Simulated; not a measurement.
**Optical spectrum of Ca, level by level**

Aim: to see which settings the spectrum of Ca depends on, and what each costs.

Calculated with an electronic-structure code; DFT, PBE, plane-wave PAW, default files, scalar-relativistic, independent-particle optical response without local fields.

### 1. Set-up

The structure is cubic, space group Fm-3m (No. 225). The conventional cell has a = 5.588 Å, b = 5.588 Å, c = 5.588 Å, α = 90.00°, β = 90.00°, γ = 90.00°. Nearest to Ca lie 12 Ca at 3.95 Å.

### 2. Spectrum

With the density converged, the vertical transitions are summed over the zone.

The input, input.yaml:

```yaml
crystal:
  lattice:
    - [0.0, 2.7942, 2.7942]
    - [2.7942, 0.0, 2.7942]
    - [2.7942, 2.7942, 0.0]
  atoms:
    - { symbol: Ca, position: [0.0, 0.0, 0.0] }
kpoints:
  mp_grid: { grid: [9, 9, 9] }
scf:
  occupations: { method: fermi_dirac, width: 0.05 }
hamiltonian:
  xc: pbe
  pseudopotentials: { kind: paw }
output:
  optics:
    e_range: [0, 20]
    de: 0.05
    sigma: 0.15
    drude_damping: 0.05
    nscf_kmesh: { grid: [10, 10, 10] }
    bands: { spectra_wanted_up_to: 20 }
```

Run with:

```console
dft run input.yaml --threads 4 --pin off --max-ram 8192MiB --backend cpu --events-out ev --progress --plain --runs-dir out
```

Numbers of over 12 decimals in the logs are rounded to 6 here.

Output:

```text
[...]
Crystal: 1 atoms, lattice volume = 43.632 Å³
Basis set: ecut = 420 eV, 869 PW (Γ)
Bands: 9, of which v1, the nominal top of the filled ones, is band 5 counted from 1 (4 counted from 0)
[...]
Space group: Fm-3m (ITA 225), of the structure as read, at distance tolerance 3.5e-5 Å
k-points: 35 of 729
[...]
SCF 1 converged in 9 iterations: F = -1816.860986 eV  dr2 = 4.18e-14
[...]
SCF converged after 9 iterations
Free energy (F): -1816.860986 eV
[...]
Fermi energy:    4.712595 eV
[...]
(head of the table of spectra)
# intraband_term = drude
# n_periodic_directions = 3
# eps1_interband_at_0(xx yy zz xy xz yz) = 167.198012 167.198012 167.198012 -0.000000 -0.000000 -0.000000
# eps1_interband_at_0_completed(xx yy zz) = 167.205016 167.205016 167.205016
# k_sum = mesh_cells
# eps2_relative_error = 0.0022
# drude_weight_relative_error = 0.0041
# eps1_interband_at_0_relative_error = 0.0037
# f_sum_interband_n_eff(xx yy zz) = 6.639289 6.639289 6.639289
# f_sum_interband_n_eff_momentum_only(xx yy zz) = 5.696059 5.696059 5.696059
# fermi_ev = 4.713836
# fermi_mp_grid = 10 10 10
# fermi_mp_shift = 0 0 0
# occupation_method = fermi_dirac
# smearing_width_ev = 5e-2
# drude_damping_ev = 5e-2
# drude_plasma_energy_squared_ev2(xx yy zz xy xz yz) = 17.933083 17.933083 17.933083 -0.000000 0.000000 -0.000000
# drude_plasma_energy_ev(xx yy zz) = 4.234747 4.234747 4.234747
# f_sum_intraband_n_eff(xx yy zz) = 0.567470 0.567470 0.567470
# f_sum_n_eff(xx yy zz) = 7.206759 7.206759 7.206759 of n_electrons = 10.000000
```

Run time: 4.1 s. Hardware: 4 threads of Intel Xeon Platinum 8488C (Sapphire Rapids), shared host; peak memory 0.9 GiB.

This step gave:

| Item | Value |
| --- | --- |
| main peak of the optical conductivity above 1 eV, first axis | 4.928 eV |
| centre of weight of the strongest loss peak in the window | 8.015 eV |
| Drude plasma energy, first axis | 4.235 eV |
| bands summed | 27 |
| spectra valid up to | 24.10 eV |
| program's estimate of the k-sum error in Im epsilon | 0.22 % |
| electrons in the f-sum | 7.207 |

The Im ε, any direction has structure finer than the step of the table below, so its rows give means over 0.5 eV, whole bins alone (the curve runs from 0.3 to 20 eV). Peaks (eV: height): 4.90: 5.34.

The Im ε, any direction by photon energy; means over each step:

| photon energy (eV) | Im ε, any direction |
| --- | --- |
| 1.0 | 20.5 |
| 1.5 | 10.2 |
| 2.0 | 3.55 |
| 2.5 | 2.10 |
| 3.0 | 1.88 |
| 3.5 | 1.07 |
| 4.0 | 2.04 |
| 4.5 | 3.16 |
| 5.0 | 4.50 |
| 5.5 | 1.65 |
| 6.0 | 0.863 |
| 6.5 | 0.479 |
| 7.0 | 0.326 |
| 7.5 | 0.259 |
| 8.0 | 0.214 |
| 8.5 | 0.172 |
| 9.0 | 0.133 |
| 9.5 | 0.107 |
| 10.0 | 0.0923 |
| 10.5 | 0.0910 |
| 11.0 | 0.0649 |
| 11.5 | 0.0429 |
| 12.0 | 0.0292 |
| 12.5 | 0.0197 |
| 13.0 | 0.0163 |
| 13.5 | 0.0136 |
| 14.0 | 0.0123 |
| 14.5 | 0.0131 |
| 15.0 | 0.0131 |
| 15.5 | 0.0131 |
| 16.0 | 0.0134 |
| 16.5 | 0.0132 |
| 17.0 | 0.0132 |
| 17.5 | 0.0138 |
| 18.0 | 0.0139 |
| 18.5 | 0.0152 |
| 19.0 | 0.0177 |
| 19.5 | 0.0182 |

### 3. Functional LDA

Another local or semilocal functional on the same cell shows how much of the result is the choice of functional.

This step: DFT, LDA, plane-wave PAW, default files, scalar-relativistic, independent-particle optical response without local fields.

Edit input.yaml of step 2 so:

```diff
@@ -12,3 +12,3 @@
 hamiltonian:
-  xc: pbe
+  xc: lda
   pseudopotentials: { kind: paw }
```

Output:

```text
[...]
Crystal: 1 atoms, lattice volume = 43.632 Å³
Basis set: ecut = 420 eV, 869 PW (Γ)
Bands: 9, of which v1, the nominal top of the filled ones, is band 5 counted from 1 (4 counted from 0)
[...]
k-points: 35 of 729
[...]
SCF 1 converged in 7 iterations: F = -1772.566127 eV  dr2 = 3.43e-12
[...]
SCF converged after 7 iterations
Free energy (F): -1772.566127 eV
[...]
Fermi energy:    4.510340 eV
[...]
(head of the table of spectra)
# intraband_term = drude
# n_periodic_directions = 3
[...]
# eps1_interband_at_0_completed(xx yy zz) = 176.392044 176.392044 176.392044
# k_sum = mesh_cells
# eps2_relative_error = 0.0022
# drude_weight_relative_error = 0.0072
# eps1_interband_at_0_relative_error = 0.0037
# f_sum_interband_n_eff(xx yy zz) = 6.689340 6.689340 6.689340
# f_sum_interband_n_eff_momentum_only(xx yy zz) = 5.787128 5.787128 5.787128
# fermi_ev = 4.513867
# fermi_mp_grid = 10 10 10
# fermi_mp_shift = 0 0 0
# occupation_method = fermi_dirac
# smearing_width_ev = 5e-2
# drude_damping_ev = 5e-2
[...]
# drude_plasma_energy_ev(xx yy zz) = 3.985553 3.985553 3.985553
# f_sum_intraband_n_eff(xx yy zz) = 0.502649 0.502649 0.502649
# f_sum_n_eff(xx yy zz) = 7.191989 7.191989 7.191989 of n_electrons = 10.000000
```

Wall time 4.3 s (4 threads); peak memory 0.91 GiB; 15 s of CPU time.

Read-outs, printed or worked out from the files:

| Property | Result |
| --- | --- |
| main peak of the optical conductivity above 1 eV, first axis | 4.768 eV |
| centre of weight of the strongest loss peak in the window | 7.939 eV |
| Drude plasma energy, first axis | 3.986 eV |
| spectra valid up to | 24.19 eV |
| electrons in the f-sum | 7.192 |

The Im ε has structure finer than the step of the table below, so its rows give means over 1 eV, whole bins alone (the curve runs from 0.3 to 20 eV). Peaks (eV: height): base run 4.9: 5.34; functional LDA 4.8: 5.92.

The runs together. Im ε against photon energy; means over each step:

| photon energy (eV) | base run | functional LDA |
| --- | --- | --- |
| 1 | 20.0 | 22.1 |
| 2 | 4.07 | 4.69 |
| 3 | 1.74 | 1.85 |
| 4 | 1.94 | 2.32 |
| 5 | 3.64 | 3.53 |
| 6 | 0.903 | 0.748 |
| 7 | 0.335 | 0.289 |
| 8 | 0.214 | 0.193 |
| 9 | 0.135 | 0.121 |
| 10 | 0.0945 | 0.0883 |
| 11 | 0.0662 | 0.0640 |
| 12 | 0.0297 | 0.0275 |
| 13 | 0.0163 | 0.0145 |
| 14 | 0.0125 | 0.0115 |
| 15 | 0.0130 | 0.0134 |
| 16 | 0.0134 | 0.0141 |
| 17 | 0.0133 | 0.0146 |
| 18 | 0.0141 | 0.0158 |
| 19 | 0.0176 | 0.0200 |

The conductivity's main peak above 1 eV goes from 4.93 to 4.77 eV, the Drude plasma energy along the first axis goes from 4.23 to 3.99 eV and the centre of weight of the strongest loss peak goes from 8.02 to 7.94 eV, at about the same cost.

### 4. Functional r2SCAN

r2SCAN is a meta-GGA; through the kinetic-energy density it tends to open gaps somewhat over a GGA.

This step: DFT, r2SCAN, plane-wave PAW, default files, scalar-relativistic, independent-particle optical response without local fields.

Edit input.yaml of step 3 so:

```diff
@@ -12,3 +12,3 @@
 hamiltonian:
-  xc: lda
+  xc: r2scan
   pseudopotentials: { kind: paw }
```

Output:

```text
[...]
Crystal: 1 atoms, lattice volume = 43.632 Å³
Basis set: ecut = 500 eV, 1067 PW (Γ), exchange–correlation on 120×120×120 points (64 copies of the dense FFT grid, shifted against one another)
Bands: 9, of which v1, the nominal top of the filled ones, is band 5 counted from 1 (4 counted from 0)
[...]
k-points: 35 of 729
[...]
SCF 1 converged in 8 iterations: F = -1821.677318 eV  dr2 = 4.39e-13
[...]
SCF converged after 8 iterations
Free energy (F): -1821.677318 eV
[...]
Fermi energy:    4.740641 eV
[...]
(head of the table of spectra)
# intraband_term = drude
# n_periodic_directions = 3
[...]
# eps1_interband_at_0_completed(xx yy zz) = 147.245988 147.245988 147.245988
# k_sum = mesh_cells
# eps2_relative_error = 0.0022
# drude_weight_relative_error = 0.0055
# eps1_interband_at_0_relative_error = 0.0041
# f_sum_interband_n_eff(xx yy zz) = 6.898556 6.898556 6.898556
# f_sum_interband_n_eff_momentum_only(xx yy zz) = 5.360437 5.360437 5.360437
# fermi_ev = 4.741978
# fermi_mp_grid = 10 10 10
# fermi_mp_shift = 0 0 0
# occupation_method = fermi_dirac
# smearing_width_ev = 5e-2
# drude_damping_ev = 5e-2
[...]
# drude_plasma_energy_ev(xx yy zz) = 4.669010 4.669010 4.669010
# f_sum_intraband_n_eff(xx yy zz) = 0.689823 0.689823 0.689823
# f_sum_n_eff(xx yy zz) = 7.588379 7.588379 7.588379 of n_electrons = 10.000000
```

Run time: 6.7 s. Hardware: 4 threads; peak memory 1 GiB.

Read-outs, printed or worked out from the files:

| Property | Result |
| --- | --- |
| main peak of the optical conductivity above 1 eV, first axis | 5.539 eV |
| centre of weight of the strongest loss peak in the window | 8.472 eV |
| Drude plasma energy, first axis | 4.669 eV |
| spectra valid up to | 25.69 eV |
| electrons in the f-sum | 7.588 |

The Im ε has structure finer than the step of the table below, so its rows give means over 0.5 eV, whole bins alone (the curve runs from 0.3 to 20 eV). Peaks (eV: height): base run 4.90: 5.34; functional r2SCAN 5.50: 4.22.

The runs together. Im ε against photon energy; means over each step:

| photon energy (eV) | base run | functional r2SCAN |
| --- | --- | --- |
| 1.0 | 20.5 | 18.8 |
| 1.5 | 10.2 | 8.51 |
| 2.0 | 3.55 | 3.08 |
| 2.5 | 2.10 | 1.58 |
| 3.0 | 1.88 | 1.43 |
| 3.5 | 1.07 | 1.30 |
| 4.0 | 2.04 | 0.765 |
| 4.5 | 3.16 | 1.76 |
| 5.0 | 4.50 | 2.86 |
| 5.5 | 1.65 | 3.92 |
| 6.0 | 0.863 | 1.95 |
| 6.5 | 0.479 | 0.968 |
| 7.0 | 0.326 | 0.578 |
| 7.5 | 0.259 | 0.391 |
| 8.0 | 0.214 | 0.305 |
| 8.5 | 0.172 | 0.250 |
| 9.0 | 0.133 | 0.204 |
| 9.5 | 0.107 | 0.161 |
| 10.0 | 0.0923 | 0.128 |
| 10.5 | 0.0910 | 0.106 |
| 11.0 | 0.0649 | 0.0985 |
| 11.5 | 0.0429 | 0.0819 |
| 12.0 | 0.0292 | 0.0568 |
| 12.5 | 0.0197 | 0.0406 |
| 13.0 | 0.0163 | 0.0289 |
| 13.5 | 0.0136 | 0.0219 |
| 14.0 | 0.0123 | 0.0194 |
| 14.5 | 0.0131 | 0.0155 |
| 15.0 | 0.0131 | 0.0146 |
| 15.5 | 0.0131 | 0.0135 |
| 16.0 | 0.0134 | 0.0125 |
| 16.5 | 0.0132 | 0.0124 |
| 17.0 | 0.0132 | 0.0132 |
| 17.5 | 0.0138 | 0.0123 |
| 18.0 | 0.0139 | 0.0117 |
| 18.5 | 0.0152 | 0.0115 |
| 19.0 | 0.0177 | 0.0121 |
| 19.5 | 0.0182 | 0.0122 |

The conductivity's main peak above 1 eV goes from 4.93 to 5.54 eV, the Drude plasma energy along the first axis goes from 4.23 to 4.67 eV and the centre of weight of the strongest loss peak goes from 8.02 to 8.47 eV, at 1.6 times the base run's time.

### 5. Runs side by side

Times are for 4 threads of Intel Xeon Platinum 8488C (Sapphire Rapids), shared host. The series side by side:

| no. | run | Drude plasma energy, first axis (eV) | main peak of the optical conductivity above 1 eV, first axis (eV) | centre of weight of the strongest loss peak in the window (eV) | time | memory (GiB) |
| --- | --- | --- | --- | --- | --- | --- |
| 1 | spectrum | 4.235 | 4.928 | 8.015 | 4.1 s | 0.90 |
| 2 | functional LDA | 3.986 | 4.768 | 7.939 | 4.3 s | 0.91 |
| 3 | functional r2SCAN | 4.669 | 5.539 | 8.472 | 6.7 s | 1.0 |

### 6. Outcome

| Property | Result |
| --- | --- |
| main peak of the optical conductivity above 1 eV, first axis | 4.93 eV |
| Drude plasma energy, first axis | 4.23 eV |
| centre of weight of the strongest loss peak in the window, first axis | 8.02 eV |

**Reading.** The Drude plasma energy along the first axis moves most in “functional r2SCAN” (+10 %) and “functional LDA” (-6 %). Along x the bare Drude plasma energy is 4.2 eV; Re ε first rises through zero at 3.67 eV. Across the runs of step 5 the Drude plasma energy, first axis runs from 3.99 eV (functional LDA) to 4.67 eV (functional r2SCAN). In the base run ε includes the program's bounded estimate of what the bands above those summed add. The carriers' damping of 0.05 eV is typed, not computed; at 0.8 eV the carriers give 8 % of Im ε along the first axis; the rest comes from the sum over bands, which at low energy also holds close bands and the noise of the mesh. The Fermi-Dirac width of 0.05 eV acts as an electron temperature of 580 K in the carriers' term.

[Logs are printed without paths, hosts, clocks, repeated set-up lines and the standing remarks that a program may print on its own settings, such as how far it seeks lower states.]

[Hosts, paths, dates, database ids (printed as entryN), source tags and the programs' standing remarks are cut or masked in the printed files.]
